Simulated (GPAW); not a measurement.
Consider Na (I4/mmm).

```
Na
1.0
    -1.88829    1.88829    2.63728
     1.88829   -1.88829    2.63728
     1.88829    1.88829   -2.63728
Na
1
Direct
  0.00000 0.00000 0.00000
```

Absorber: atom 1, with 8 Na at 3.75 Å and 4 Na at 3.78 Å (cuboctahedral, site symmetry 4/mmm). Method: GPAW, LDA, excited-electron core hole (neutral cell), 8-atom cell with 7.5 Å between holes, 4×4×4 k points, dipole transitions, Gaussian full width 0.9 eV up to 4 eV, rising linearly to 3.5 eV at 25 eV.

This is not the structure that Na takes at ambient pressure and room temperature (bcc); it is a model or a phase of other conditions.

Where do the maxima of the Na K edge fall?

Main maxima up to 24 eV above the zero (height): 1.2 eV (1.35), 2.6 eV (1.40), 5.1 eV (1.39), 7.0 eV (1.62) and 10.5 eV (1.34). A K edge sees empty p states on the absorber. The total-energy difference is 1075.81 eV. One term is added: -11.92 eV, since the hole is spin-paired here and a spin-polarised one costs that much less in the free atom (computed apart). The photon energy is then 1063.89 eV. The tabulated edge of the element is 1070.8 eV. The functional leaves an error in such absolute values: in the free atom LDA prices this hole 5.9 eV below PBE (computed apart), and PBE is itself good to a few eV.

The Na K spectrum (energy from the lowest empty level; intensity scaled to a mean of 1 over the first 20 eV; polarised curves are means over the symmetry-equivalent atoms):

| E (eV) | isotropic | ε ⊥ c | ε ∥ c |
| --- | --- | --- | --- |
| -2.00 | 0.00 | 0.00 | 0.00 |
| -1.25 | 0.00 | 0.00 | 0.00 |
| -0.50 | 0.14 | 0.13 | 0.16 |
| 0.25 | 0.68 | 0.65 | 0.72 |
| 1.00 | 1.25 | 1.26 | 1.24 |
| 1.75 | 1.07 | 1.07 | 1.08 |
| 2.50 | 1.40 | 1.40 | 1.40 |
| 3.25 | 0.86 | 0.84 | 0.89 |
| 4.00 | 0.76 | 0.77 | 0.73 |
| 4.75 | 1.32 | 1.32 | 1.31 |
| 5.50 | 1.27 | 1.26 | 1.28 |
| 6.25 | 1.13 | 1.14 | 1.11 |
| 7.00 | 1.62 | 1.63 | 1.60 |
| 7.75 | 1.17 | 1.15 | 1.20 |
| 8.50 | 0.92 | 0.93 | 0.90 |
| 9.25 | 1.07 | 1.07 | 1.07 |
| 10.00 | 1.28 | 1.29 | 1.25 |
| 10.75 | 1.32 | 1.32 | 1.31 |
| 11.50 | 1.21 | 1.21 | 1.21 |
| 12.25 | 1.22 | 1.22 | 1.22 |
| 13.00 | 1.17 | 1.16 | 1.20 |
| 13.75 | 1.02 | 1.01 | 1.05 |
| 14.50 | 0.87 | 0.86 | 0.88 |
| 15.25 | 0.79 | 0.78 | 0.79 |
| 16.00 | 0.75 | 0.75 | 0.75 |
| 16.75 | 0.67 | 0.67 | 0.67 |
| 17.50 | 0.56 | 0.56 | 0.56 |
| 18.25 | 0.49 | 0.49 | 0.49 |
| 19.00 | 0.47 | 0.46 | 0.47 |
| 19.75 | 0.48 | 0.48 | 0.49 |
| 20.50 | 0.54 | 0.54 | 0.53 |
| 21.25 | 0.62 | 0.63 | 0.61 |
| 22.00 | 0.72 | 0.73 | 0.69 |
| 22.75 | 0.79 | 0.80 | 0.76 |
| 23.50 | 0.83 | 0.84 | 0.82 |
| 24.25 | 0.84 | 0.84 | 0.84 |
| 25.00 | 0.82 | 0.81 | 0.83 |
| 25.75 | 0.76 | 0.75 | 0.78 |
| 26.50 | 0.70 | 0.70 | 0.71 |
| 27.25 | 0.66 | 0.66 | 0.66 |
| 28.00 | 0.64 | 0.65 | 0.64 |
| 28.75 | 0.64 | 0.65 | 0.64 |
| 29.50 | 0.64 | 0.64 | 0.64 |
| 30.25 | 0.63 | 0.63 | 0.64 |
| 31.00 | 0.61 | 0.61 | 0.62 |
| 31.75 | 0.60 | 0.59 | 0.60 |

The mesh is coarse (0.29 Å⁻¹ between points), so small maxima may be mesh ripples. Lifetime broadening is put in by hand, and intensities beyond about 20 eV depend on it and on the partial waves. The structure is a computed Materials Project entry and may be a hypothetical form.

Run times and hardware (GPAW, LDA, Na, cutoff 500 eV), all on 4 MPI ranks of Arm Neoverse V2, shared host:

| run | atoms | k-mesh | spectrum's k-mesh | empty bands | core hole | wall time |
| --- | --- | --- | --- | --- | --- | --- |
| SCF | 1 | 9×9×9 | – | – | – | 2.8 s |
| core-level spectrum | 8 | 3×3×3 | 4×4×4 | 181 | XCH | 2.7 min |

[Banner, clock and machine lines of the logs are left out without a mark of their own.]

[Logs are printed without paths, hosts, clocks, repeated set-up lines and the standing remarks that a program may print on its own settings, such as how far it seeks lower states.]

[Hosts, paths, dates, database ids (printed as entryN), source tags and the programs' standing remarks are cut or masked in the printed files.]

[Lists of maxima count a maximum above −3 eV only where it reaches 4 % of the highest in the window and stands out from its surroundings by 2 % of it (1.5 % where it reaches 55 %); shoulders and weaker maxima are passed over, and of the rest the first, up to two pre-edge ones and the few strongest are named.]
